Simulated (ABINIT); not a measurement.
# A GW chain in ABINIT: SnS2 (Berndtite-2T), part 2 of 3

Wanted: ground state, empty states, screening and self-energy for SnS2 (Berndtite-2T).

ABINIT 10.8.3; PBE and many-body steps on it, plane waves. Known limits of the many-body steps: not at the basis limit; no spin-orbit coupling; coarse k mesh.

So far. Step 2 (Ground state): The gap is indirect, with the least direct gap 0.49 eV higher.

The database entry behind the starting cell differs from later determinations by our own check (c about 0.5 % short), so it need not match the best structure at ambient conditions.

### Step 3. Bands along the symmetry lines

Level of this step: DFT, PBE, plane waves, norm-conserving pseudopotentials (ABINIT).

Levels along a band path, at the cheap level, show where the edges lie and whether the meshes to come will hold them.

File run.abi:

```
acell 3*1.0 Angstrom
rprim 
  3.639000000016 -0.000000000004 0.000000000000
  -1.819500000005 3.151466444388 0.000000000000
  0.000000000000 0.000000000000 5.868000000000
ntypat 2
znucl 50 16
natom 3
typat 1 2 2
xred 
  0.000000000000 0.000000000000 0.000000000000
  0.333333333333 0.666666666667 0.250000000000
  0.666666666667 0.333333333333 0.750000000000
pp_dirpath "pseudos"
pseudos "Sn.upf, S.upf"
ecut 38
iscf -2
irdden 1
kptopt 0
nkpt 75
kpt 
  0.00000000 0.00000000 0.00000000
  0.06250000 0.00000000 0.00000000
  0.12500000 0.00000000 0.00000000
  0.18750000 0.00000000 0.00000000
  0.25000000 0.00000000 0.00000000
  0.31250000 0.00000000 0.00000000
  0.37500000 0.00000000 0.00000000
  0.43750000 0.00000000 0.00000000
  0.50000000 0.00000000 0.00000000
  0.47916667 0.04166667 0.00000000
  0.45833333 0.08333333 0.00000000
  0.43750000 0.12500000 0.00000000
  0.41666666 0.16666666 0.00000000
  0.39583333 0.20833333 0.00000000
  0.37500000 0.25000000 0.00000000
  0.35416666 0.29166666 0.00000000
  0.33333333 0.33333333 0.00000000
  0.29166666 0.29166666 0.00000000
  0.25000000 0.25000000 0.00000000
  0.20833333 0.20833333 0.00000000
  0.16666666 0.16666666 0.00000000
  0.12500000 0.12500000 0.00000000
  0.08333333 0.08333333 0.00000000
  0.04166667 0.04166667 0.00000000
  0.00000000 0.00000000 0.00000000
  0.00000000 0.00000000 0.06250000
  0.00000000 0.00000000 0.12500000
  0.00000000 0.00000000 0.18750000
  0.00000000 0.00000000 0.25000000
  0.00000000 0.00000000 0.31250000
  0.00000000 0.00000000 0.37500000
  0.00000000 0.00000000 0.43750000
  0.00000000 0.00000000 0.50000000
  0.06250000 0.00000000 0.50000000
  0.12500000 0.00000000 0.50000000
  0.18750000 0.00000000 0.50000000
  0.25000000 0.00000000 0.50000000
  0.31250000 0.00000000 0.50000000
  0.37500000 0.00000000 0.50000000
  0.43750000 0.00000000 0.50000000
  0.50000000 0.00000000 0.50000000
  0.47916667 0.04166667 0.50000000
  0.45833333 0.08333333 0.50000000
  0.43750000 0.12500000 0.50000000
  0.41666666 0.16666666 0.50000000
  0.39583333 0.20833333 0.50000000
  0.37500000 0.25000000 0.50000000
  0.35416666 0.29166666 0.50000000
  0.33333333 0.33333333 0.50000000
  0.29166666 0.29166666 0.50000000
  0.25000000 0.25000000 0.50000000
  0.20833333 0.20833333 0.50000000
  0.16666666 0.16666666 0.50000000
  0.12500000 0.12500000 0.50000000
  0.08333333 0.08333333 0.50000000
  0.04166667 0.04166667 0.50000000
  0.00000000 0.00000000 0.50000000
  0.50000000 0.00000000 0.50000000
  0.50000000 0.00000000 0.43750000
  0.50000000 0.00000000 0.37500000
  0.50000000 0.00000000 0.31250000
  0.50000000 0.00000000 0.25000000
  0.50000000 0.00000000 0.18750000
  0.50000000 0.00000000 0.12500000
  0.50000000 0.00000000 0.06250000
  0.50000000 0.00000000 0.00000000
  0.33333333 0.33333333 0.50000000
  0.33333333 0.33333333 0.43750000
  0.33333333 0.33333333 0.37500000
  0.33333333 0.33333333 0.31250000
  0.33333333 0.33333333 0.25000000
  0.33333333 0.33333333 0.18750000
  0.33333333 0.33333333 0.12500000
  0.33333333 0.33333333 0.06250000
  0.33333333 0.33333333 0.00000000
istwfk *1
nband 27
nbdbuf 5
tolwfr 1e-07
nstep 50
prtwf 0
prtvol 0
indata_prefix "in"
outdata_prefix "out"
tmpdata_prefix "tmp"
```

Started as:

```
$ OMP_NUM_THREADS=1 mpirun -n 8 abinit run.abi > log
```

Numbers of over 12 decimals in the logs are rounded to 6 here.

The log of the run:

```text
.Version 10.8.3 of ABINIT. v10.8.2 released Aug 2026.

 Symmetries : space group P-3 m 1 (#164); Bravais hP (primitive hexag.)
[... echo of the input left out ...]
== DATASET  1 ==================================================================
-   mpi_nproc: 8, omp_nthreads: 1 (-1 if OMP is not activated)

--- !DatasetInfo
iteration_state: {dtset: 1, }
dimensions: {natom: 3, nkpt: 75, mband: 27, nsppol: 1, nspinor: 1, nspden: 1, mpw: 5155, }
cutoff_energies: {ecut:  38.0, pawecutdg:  -1.0, }
electrons: {nelect:   3.40000000E+01, charge:   0.00000000E+00, occopt:   1.00000000E+00, tsmear:   1.00000000E-02, }

 Real(R)+Recip(G) space primitive vectors, cartesian coordinates (Bohr,Bohr^-1):
 R(1)=  6.8767134  0.0000000  0.0000000  G(1)=  0.1454183  0.0839573  0.0000000
 R(2)= -3.4383567  5.9554085  0.0000000  G(2)=  0.0000000  0.1679146  0.0000000
 R(3)=  0.0000000  0.0000000 11.0889129  G(3)=  0.0000000  0.0000000  0.0901802
 Unit cell volume ucvol=  4.5413131E+02 bohr^3
 Angles (23,13,12)=  9.00000000E+01  9.00000000E+01  1.20000000E+02 degrees

 getcut: wavevector=  0.0000  0.0000  0.0000  ngfft=  40  40  64
         ecut(hartree)=     38.000   => boxcut(ratio)=   2.07986

--- Pseudopotential description ------------------------------------------------
- Sn Generated using ONCVPSP code by D. R. Hamann
- 50.00000  22.00000  171031                  znucl, zion, pspdat
12 -101130 2 -1 1628                          pspcod,pspxc,lmax,lloc,mmax
     nproj     2     2     2
  pspatm : epsatm=   27.31087254
         --- l  ekb(1:nproj) -->
             0    9.701792   -0.671203
             1    4.046855   -0.266328
             2   -2.346641   -0.600143
 pspatm: atomic psp has been read  and splines computed

- S Generated using ONCVPSP code by D. R. Hamann
- 16.00000   6.00000  220131                  znucl, zion, pspdat
12 -101130 2 -1 1148                          pspcod,pspxc,lmax,lloc,mmax
     nproj     2     2     2
  pspatm : epsatm=    9.04179067
         --- l  ekb(1:nproj) -->
[...]
pspatm: atomic psp has been read  and splines computed

--------------------------------------------------------------------------------

================================================================================
 prteigrs : about to open file out_EIG
 Non-SCF case, kpt    1 (  0.00000  0.00000  0.00000), residuals and eigenvalues=
  5.11E-08  1.97E-08  2.78E-08  1.70E-08  4.43E-08  5.50E-08  1.46E-08  2.35E-08
  7.52E-08  7.55E-08  3.18E-08  4.18E-08  5.52E-08  8.08E-08  4.82E-08  9.22E-08
  8.26E-08  1.98E-08  5.00E-08  2.28E-08  5.09E-08  3.55E-08  8.38E-08  5.07E-07
[...]
-4.5623E+00 -2.9370E+00 -2.9370E+00 -2.9367E+00 -5.9303E-01 -5.9303E-01
 -5.9136E-01 -5.9033E-01 -5.9033E-01 -3.3160E-01 -2.5474E-01 -2.9832E-02
  1.5448E-01  1.5448E-01  1.6447E-01  1.6447E-01  1.7866E-01  2.5094E-01
[...]
Non-SCF case, kpt    2 (  0.06250  0.00000  0.00000), residuals and eigenvalues=
[...]
Non-SCF case, kpt    3 (  0.12500  0.00000  0.00000), residuals and eigenvalues=
[...]
Non-SCF case, kpt   74 (  0.33333  0.33333  0.06250), residuals and eigenvalues=
[...]
Non-SCF case, kpt   75 (  0.33333  0.33333  0.00000), residuals and eigenvalues=
[...]
4.6459E-02  4.6459E-02  5.9217E-02  1.2602E-01  1.2602E-01  2.5344E-01
  4.3554E-01  4.3554E-01  4.6356E-01  4.6775E-01  5.0692E-01  5.0692E-01
[...]
--- !ResultsGS
iteration_state: {dtset: 1, }
comment   : Summary of ground state results
lattice_vectors:
- [  6.8767134,  -0.0000000,   0.0000000, ]
- [ -3.4383567,   5.9554085,   0.0000000, ]
- [  0.0000000,   0.0000000,  11.0889129, ]
lattice_lengths: [   6.87671,    6.87671,   11.08891, ]
lattice_angles: [ 90.000,  90.000, 120.000, ] # degrees, (23, 13, 12)
lattice_volume:   4.5413131E+02
convergence: {deltae:  0.000E+00, res2:  0.000E+00, residm:  9.951E-08, diffor:  0.000E+00, }
etotal    :  -2.43608558E+02
entropy   :   0.00000000E+00
fermie    :   1.78658555E-01
cartesian_stress_tensor: null
pressure_GPa: null
xred      :
- [  0.0000E+00,   0.0000E+00,   0.0000E+00, Sn]
- [  3.3333E-01,   6.6667E-01,   2.5000E-01,  S]
- [  6.6667E-01,   3.3333E-01,   7.5000E-01,  S]
cartesian_forces: null
force_length_stats: {min: null, max: null, mean: null, }

 Integrated electronic density in atomic spheres:
 ------------------------------------------------
 Atom  Sphere_radius  Integrated_density
[...]
================================================================================

 ----iterations are completed or convergence reached----

 Mean square residual over all n,k,spin=   45.468E-09; max=  99.511E-09
 reduced coordinates (array xred) for    3 atoms
[...]
cartesian coordinates (angstrom) at end:
    1      0.000000     0.000000     0.000000
    2      2e-12     2.100978     1.467000
    3      1.819500     1.050489     4.401000
 length scales=  1.889726125908  1.889726125908  1.889726125908 bohr
              =  1.000000000000  1.000000000000  1.000000000000 angstroms
 prteigrs : about to open file out_EIG
 Eigenvalues (hartree) for nkpt=  75  k points:
 kpt#   1, nband= 27, wtk=  1.00000, kpt=  0.0000  0.0000  0.0000 (reduced coord)
[...]
kpt#   2, nband= 27, wtk=  1.00000, kpt=  0.0625  0.0000  0.0000 (reduced coord)
[...]
kpt#   3, nband= 27, wtk=  1.00000, kpt=  0.1250  0.0000  0.0000 (reduced coord)
[...]
kpt#  74, nband= 27, wtk=  1.00000, kpt=  0.3333  0.3333  0.0625 (reduced coord)
[...]
0.63900    0.64227    0.66413
 kpt#  75, nband= 27, wtk=  1.00000, kpt=  0.3333  0.3333  0.0000 (reduced coord)
[...]
-0.58937   -0.23905   -0.23905   -0.08691    0.04646    0.04646    0.05922    0.12602
   0.12602    0.25344    0.43554    0.43554    0.46356    0.46775    0.50692    0.50692
   0.63978    0.63991    0.65450

== END DATASET(S) ==============================================================
================================================================================

 -outvars: echo values of variables after computation  --------
            nband          27
             nkpt          75
          spgroup         164
 [... the other variables as echoed above ...]

 Calculation completed.
```

Run time: 18 s. Hardware: 8 MPI ranks of Arm Neoverse V2, shared host; peak memory 0.67 GiB; 2.3 min of CPU time.

Numbers from this step:

* gap: 1.418 eV
* k of the valence top: 0.0417, 0.0417, 0
* k of the conduction bottom: 0.5, 0, 0.3125
* least direct gap: 1.946 eV

The gap is 1.418 eV, −0.043 eV from the run before at this level.

The electronic bands at the labelled points (eV, zero at the top of the highest filled band):

| point | band 14 | band 15 | band 16 | band 17 | band 18 | band 19 | band 20 | band 21 |
| --- | --- | --- | --- | --- | --- | --- | --- | --- |
| Γ | -0.67 | -0.39 | -0.39 | -0.01 | 1.96 | 3.65 | 5.43 | 5.43 |
| halfway | -2.21 | -1.90 | -0.20 | -0.17 | 2.61 | 4.70 | 6.16 | 6.31 |
| M | -2.78 | -2.59 | -1.06 | -0.32 | 1.71 | 4.47 | 5.91 | 6.11 |
| halfway | -3.22 | -2.74 | -1.21 | -1.11 | 2.10 | 5.81 | 6.07 | 6.77 |
| K | -3.61 | -3.26 | -1.44 | -1.44 | 2.03 | 6.98 | 6.98 | 7.74 |
| halfway | -3.33 | -1.31 | -1.19 | -0.17 | 2.78 | 5.72 | 5.78 | 6.45 |
| Γ | -0.67 | -0.39 | -0.39 | -0.01 | 1.96 | 3.65 | 5.43 | 5.43 |
| halfway | -0.72 | -0.72 | -0.32 | -0.32 | 2.65 | 3.69 | 5.29 | 5.29 |
| A | -0.75 | -0.75 | -0.25 | -0.25 | 3.12 | 3.73 | 5.16 | 5.16 |
| halfway | -1.75 | -1.64 | -1.34 | -0.42 | 2.35 | 5.14 | 6.28 | 6.41 |
| L | -2.43 | -1.84 | -0.76 | -0.67 | 1.49 | 4.69 | 5.53 | 6.35 |
| halfway | -3.48 | -2.62 | -0.59 | -0.41 | 2.37 | 5.20 | 5.92 | 6.28 |
| H | -4.13 | -3.64 | -0.37 | -0.37 | 3.07 | 5.36 | 5.36 | 7.09 |
| halfway | -2.65 | -1.77 | -0.88 | -0.78 | 2.77 | 5.35 | 6.35 | 6.43 |
| A | -0.75 | -0.75 | -0.25 | -0.25 | 3.12 | 3.73 | 5.16 | 5.16 |
| jump to L | -2.43 | -1.84 | -0.76 | -0.67 | 1.49 | 4.69 | 5.53 | 6.35 |
| halfway | -2.52 | -2.39 | -0.74 | -0.49 | 1.45 | 4.56 | 6.23 | 6.50 |
| M | -2.78 | -2.59 | -1.06 | -0.32 | 1.71 | 4.47 | 5.91 | 6.11 |
| jump to H | -4.13 | -3.64 | -0.37 | -0.37 | 3.07 | 5.36 | 5.36 | 7.09 |
| halfway | -3.90 | -3.45 | -0.89 | -0.89 | 2.52 | 6.10 | 6.10 | 7.43 |
| K | -3.61 | -3.26 | -1.44 | -1.44 | 2.03 | 6.98 | 6.98 | 7.74 |

### Step 4. Empty states on the mesh, 3×3×2 mesh, 819 bands

The sums over transitions need many empty states on a uniform mesh; this step solves for them.

File run.abi:

```
acell 3*1.0 Angstrom
rprim 
  3.639000000016 -0.000000000004 0.000000000000
  -1.819500000005 3.151466444388 0.000000000000
  0.000000000000 0.000000000000 5.868000000000
ntypat 2
znucl 50 16
natom 3
typat 1 2 2
xred 
  0.000000000000 0.000000000000 0.000000000000
  0.333333333333 0.666666666667 0.250000000000
  0.666666666667 0.333333333333 0.750000000000
pp_dirpath "pseudos"
pseudos "Sn.upf, S.upf"
ecut 38
ngkpt 3 3 2
nshiftk 1
shiftk 0 0 0
kptopt 1
chksymbreak 0
irdden 1
istwfk *1
nband 819
prtvol 0
optdriver 6
gwr_task "HDIAGO"
paral_kgb 0
occopt 1
indata_prefix "in"
outdata_prefix "out"
tmpdata_prefix "tmp"
```

The log of the run:

```text
[banner, memory and clock lines left out]
.Version 10.8.3 of ABINIT. v10.8.2 released Aug 2026.

 Symmetries : space group P-3 m 1 (#164); Bravais hP (primitive hexag.)
[... echo of the input left out ...]
== DATASET  1 ==================================================================
-   mpi_nproc: 8, omp_nthreads: 1 (-1 if OMP is not activated)

--- !DatasetInfo
iteration_state: {dtset: 1, }
dimensions: {natom: 3, nkpt: 6, mband: 819, nsppol: 1, nspinor: 1, nspden: 1, mpw: 5155, }
cutoff_energies: {ecut:  38.0, pawecutdg:  -1.0, }
electrons: {nelect:   3.40000000E+01, charge:   0.00000000E+00, occopt:   1.00000000E+00, tsmear:   1.00000000E-02, }

.Using double precision arithmetic; gwpc =  8

- Reading GS density from: in_DEN

--- Pseudopotential description ------------------------------------------------
- Sn Generated using ONCVPSP code by D. R. Hamann
- 50.00000  22.00000  171031                  znucl, zion, pspdat
12 -101130 2 -1 1628                          pspcod,pspxc,lmax,lloc,mmax
     nproj     2     2     2
  pspatm : epsatm=   27.31087254
         --- l  ekb(1:nproj) -->
             0    9.701792   -0.671203
             1    4.046855   -0.266328
             2   -2.346641   -0.600143
 pspatm: atomic psp has been read  and splines computed

- S Generated using ONCVPSP code by D. R. Hamann
- 16.00000   6.00000  220131                  znucl, zion, pspdat
12 -101130 2 -1 1148                          pspcod,pspxc,lmax,lloc,mmax
     nproj     2     2     2
  pspatm : epsatm=    9.04179067
         --- l  ekb(1:nproj) -->
             0    6.774234    0.542270
             1    3.022426    0.737017
             2   -5.033160   -1.531047
 pspatm: atomic psp has been read  and splines computed

   1.54341143E+03                                ecore*ucvol(ha*bohr**3)

 Total charge density [el/Bohr^3]
)     Maximum=    3.3225E+00  at reduced coord.    0.9500    0.9000    0.9844
)     Minimum=    1.3347E-03  at reduced coord.    0.0000    0.0000    0.5000
   Integrated=    3.4000E+01

 === KS gaps after direct diagonalization ===
 Indirect band gap semiconductor
 Fundamental gap:     1.903 (eV)
   VBM:     4.862 (eV) at k: [ 0.0000E+00,  0.0000E+00,  0.0000E+00]
   CBM:     6.765 (eV) at k: [ 3.3333E-01,  0.0000E+00,  5.0000E-01]
 Direct gap:         1.967 (eV) at k: [ 0.0000E+00,  0.0000E+00,  0.0000E+00]

== END DATASET(S) ==============================================================

 -outvars: echo values of variables after computation  --------
           etotal      0.0000000000E+00
            nband         819
             nkpt           6
          spgroup         164
 [... the other variables as echoed above ...]

 Calculation completed.
```

Elapsed: 85 s, on 8 MPI ranks; peak memory 11 GiB; 11 min of CPU time.

Numbers from this step:

```yaml
gap: 1.903 eV
k_of_the_valence_top: 0, 0, 0
k_of_the_conduction_bottom: 0.3333, 0, 0.5
least_direct_gap: 1.967 eV
k_points_computed: 6
lowest_point_of_the_top_converged_band_above_the_valence_top: 287.2309 eV
```

On this mesh the gap is 1.903 eV. The earlier step found 1.461 eV, so this mesh misses an edge.

### Step 5. Screening, 3×3×2 mesh, 811 bands, screening to 375.5 eV

The RPA dielectric matrix is built and inverted for each q.

This step: RPA screening on PBE, plane waves, norm-conserving pseudopotentials.

Edit run.abi of step 4 so:

```diff
@@ -21,10 +21,11 @@
 chksymbreak 0
-irdden 1
 istwfk *1
-nband 819
-prtvol 0
-optdriver 6
-gwr_task "HDIAGO"
-paral_kgb 0
 occopt 1
+irdwfk 1
+optdriver 3
+nband 811
+ecuteps 13.8
+inclvkb 2
+awtr 1
+symchi 1
 indata_prefix "in"
```

The log of the run:

```text
.Version 10.8.3 of ABINIT. v10.8.2 released Aug 2026.

 Symmetries : space group P-3 m 1 (#164); Bravais hP (primitive hexag.)
[... echo of the input left out ...]
== DATASET  1 ==================================================================
-   mpi_nproc: 8, omp_nthreads: 1 (-1 if OMP is not activated)

--- !DatasetInfo
iteration_state: {dtset: 1, }
dimensions: {natom: 3, nkpt: 6, mband: 811, nsppol: 1, nspinor: 1, nspden: 1, mpw: 5155, }
cutoff_energies: {ecut:  38.0, pawecutdg:  -1.0, }
electrons: {nelect:   3.40000000E+01, charge:   0.00000000E+00, occopt:   1.00000000E+00, tsmear:   1.00000000E-02, }

 SCREENING: Calculation of the susceptibility and dielectric matrices

 Based on a program developped by R.W. Godby, V. Olevano, G. Onida, and L. Reining.
 Incorporated in ABINIT by V. Olevano, G.-M. Rignanese, and M. Torrent.
.Using double precision arithmetic ; gwpc =  8

[... cell and pseudopotentials left out ...]
--------------------------------------------------------------------------------

 ==== K-mesh for the wavefunctions ====
 Number of points in the irreducible wedge :     6
[... list of points left out ...]
 Together with 12 symmetry operations and time-reversal symmetry
 yields    18 points in the full Brillouin Zone.

 ==== Q-mesh for the screening function ====
 Number of points in the irreducible wedge :     6
[... list of points left out ...]
 Together with 12 symmetry operations and time-reversal symmetry
 yields    18 points in the full Brillouin Zone.

 setmesh: FFT mesh size selected  =    27x   27x   50
          total number of points  =        36450

 vcoul_init : cutoff-mode = AUXILIARY_FUNCTION
 q-points for optical limit:   1
     1)      0.000010    0.000020    0.000030

- screening: taking advantage of time-reversal symmetry
- Maximum band index for partially occupied states nbvw = 17
- Remaining bands to be divided among processors   nbcw = 794
- Number of bands treated by each node ~99

 Number of electrons calculated from density =   34.0000; Expected =   34.0000
 average of density, n =  0.074868
 r_s =    1.4719
 omega_plasma =   26.3939 [eV]

 calculating chi0 at frequencies [eV] :
  1    0.000000E+00    0.000000E+00
  2    0.000000E+00    2.639395E+01

--------------------------------------------------------------------------------
  q-point number  1        q = ( 0.000000, 0.000000, 0.000000) [r.l.u.]
--------------------------------------------------------------------------------
[... chi0 elements left out ...]
 For q-point:  0.000010 0.000020 0.000030
  dielectric constant =  11.0327
  dielectric constant without local fields =  12.8477

  Average fulfillment of the sum rule on Im[epsilon] for q-point    1 :     96.64  [%]
[... wings left out ...]
  q-point number  2        q = ( 0.333333, 0.000000, 0.000000) [r.l.u.]
--------------------------------------------------------------------------------
[... chi0 elements left out ...]
  Average fulfillment of the sum rule on Im[epsilon] for q-point    2 :     97.60  [%]

 [... 4 further q-points ...]
```

Run time: 5.3 min. Hardware: 8 MPI ranks; peak memory 4.8 GiB.

Numbers from this step:

* ε∞ with local fields, on this mesh, along the program's q direction: 11.03
* the same without local fields: 12.85
* plasma frequency: 26.39 eV
* plane waves in the screening matrix: 1099

Local fields lower ε∞ by 14 %. On a Γ-centred mesh this coarse the value itself is usually too large, while a short band sum pulls it down.

(Part 2 of 3 ends here.)

[Paths, hosts, dates, memory and timing lines, banners, echoed tables and standing remarks are left out of the program output.]

[Logs are printed without paths, hosts, clocks, repeated set-up lines and the standing remarks that a program may print on its own settings, such as how far it seeks lower states.]

[Runs of the session that timed out or met a known fault of the program may be left out.]

[Hosts, paths, dates, database ids (printed as entryN), source tags and the programs' standing remarks are cut or masked in the printed files.]

[G0W0 gaps are taken among the corrected bands and points alone; a level outside them can change the order at an edge.]

[Where the unnamed code stands beside ABINIT at settings called matched, ABINIT's density can come from a denser mesh and the files from another edition; pairs whose starting gaps differed by over 0.03 eV were left out, so agreement reads better than it is.]
